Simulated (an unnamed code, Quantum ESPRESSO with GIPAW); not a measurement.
# Li2Si2O5: which site gives which 17O line?

The values are calculated: DFT, PBEsol, plane-wave PAW (pslibrary 1.0.0 recipes), scalar-relativistic, GIPAW shieldings (Quantum ESPRESSO with GIPAW, a patched development version); field gradients by the unnamed code. Shieldings are without the macroscopic shape term, which is common to all sites.

```
Si O Li
1.0
     2.90350   -7.29100    0.00000
     2.90350    7.29100    0.00000
     0.00000    0.00000    4.77300
Si O Li
4 10 4
Direct
  0.50842 0.80314 0.99312
  0.49158 0.19686 0.99312
  0.19686 0.49158 0.49312
  0.80314 0.50842 0.49312
  0.50000 0.00000 0.93207
  0.00000 0.50000 0.43207
  0.26655 0.54028 0.83140
  0.73345 0.45972 0.83140
  0.45972 0.73345 0.33140
  0.54028 0.26655 0.33140
  0.76142 0.90221 0.89623
  0.23858 0.09779 0.89623
  0.09779 0.23858 0.39623
  0.90221 0.76142 0.39623
  0.09379 0.20910 0.99430
  0.90621 0.79090 0.99430
  0.79090 0.90621 0.49430
  0.20910 0.09379 0.49430
```

The cell is an entry of the Crystallography Open Database. The coordinates shown are those after relaxation (atoms relaxed).

The O sites:

```
site  atom no.  atoms in cell  site symmetry                          surroundings     bonds (Å)
O(1)         5              2              2                bridging Si-O-Si, 159°         1.620
O(2)         7              4              1  bridging Si-O-Si, 129°; 3 neighbours  1.66 to 2.02
O(3)        11              4              1      non-bridging on Si; 4 neighbours  1.59 to 1.93
```

The lines, in order of position:

```
line  σ_iso (ppm)  relative area  span (ppm)  skew  |C_Q| (MHz)   η_Q
   A        202.6              2        61.5  0.78         2.88  0.20
   B        197.4              1        89.9  0.86         6.09  0.14
   C        191.2              2        74.8  0.67         4.97  0.65
```

Simulated spectrum: 17O static powder, 11.7 T (67.6 MHz), central transition to second order, lines broadened by 6.7 ppm; the axis counts ppm from the isotropic position of the most shielded site, as −Δσ; rigid lattice, with dipolar and J couplings and satellite transitions left out.

offset (ppm), intensity and a bar:
```
      171       0.00 
      158       0.00 
      145       0.00 
      132       0.03 #
      121       0.20 ######
      119       0.22 #######
      108       0.17 #####
       95       0.16 #####
       83       0.17 #####
       70       0.29 #########
       69       0.29 #########
       57       0.26 ########
       46       0.26 ########
       37       0.91 ###########################
       33       0.73 ######################
       20       0.49 ###############
        7       0.43 #############
       -5       0.41 ############
      -18       0.41 ############
      -31       0.51 ###############
      -42       0.89 ###########################
      -51       1.00 ##############################
      -55       0.90 ###########################
      -68       0.24 #######
      -80       0.21 ######
      -93       0.19 ######
     -106       0.19 ######
     -118       0.18 ######
     -130       0.18 ######
     -143       0.19 ######
     -156       0.23 #######
     -159       0.24 #######
     -168       0.20 ######
     -181       0.13 ####
     -194       0.06 ##
     -205       0.01 
     -218       0.00 
     -231       0.00 
     -243       0.00
```

Most prominent maxima (ppm: height): 37: 0.91, -51: 1.00.

Q: Assign the lines to the sites.

By the calculation: A is O(3) (non-bridging on Si; 4 neighbours); B is O(1) (bridging Si-O-Si, 159°); C is O(2) (bridging Si-O-Si, 129°; 3 neighbours). The areas settle B, whose multiplicities are unique. The kinds of oxygen differ: non-bridging on Si (O(3)) has σ near 203 ppm and |C_Q| near 2.9 MHz; bridging Si-O-Si (O(1) and O(2)) has σ near 194 ppm and |C_Q| near 5.5 MHz.

Wall times in the study that this comes from, which may hold more runs than are used here (PBEsol, Li2Si2O5, 18 atoms), on shared hosts:

| program | run | k-mesh | cutoff | hardware | wall time |
| --- | --- | --- | --- | --- | --- |
| unnamed code | SCF and fields at the nuclei | 3×3×4 | 420 eV | 4 threads of Arm Neoverse V1 | 6.1 s |

Each time is that of one step. Some steps read the files of earlier runs, which need not all be listed here.

[Banner, clock, file and message-heading lines were taken out of the pw.x and gipaw.x logs.]

[Logs are printed without paths, hosts, clocks, repeated set-up lines and the standing remarks that a program may print on its own settings, such as how far it seeks lower states.]

[Hosts, paths, dates, database ids (printed as entryN), source tags and the programs' standing remarks are cut or masked in the printed files.]

[This study's Quantum ESPRESSO runs used a patched development version (8.0dev).]
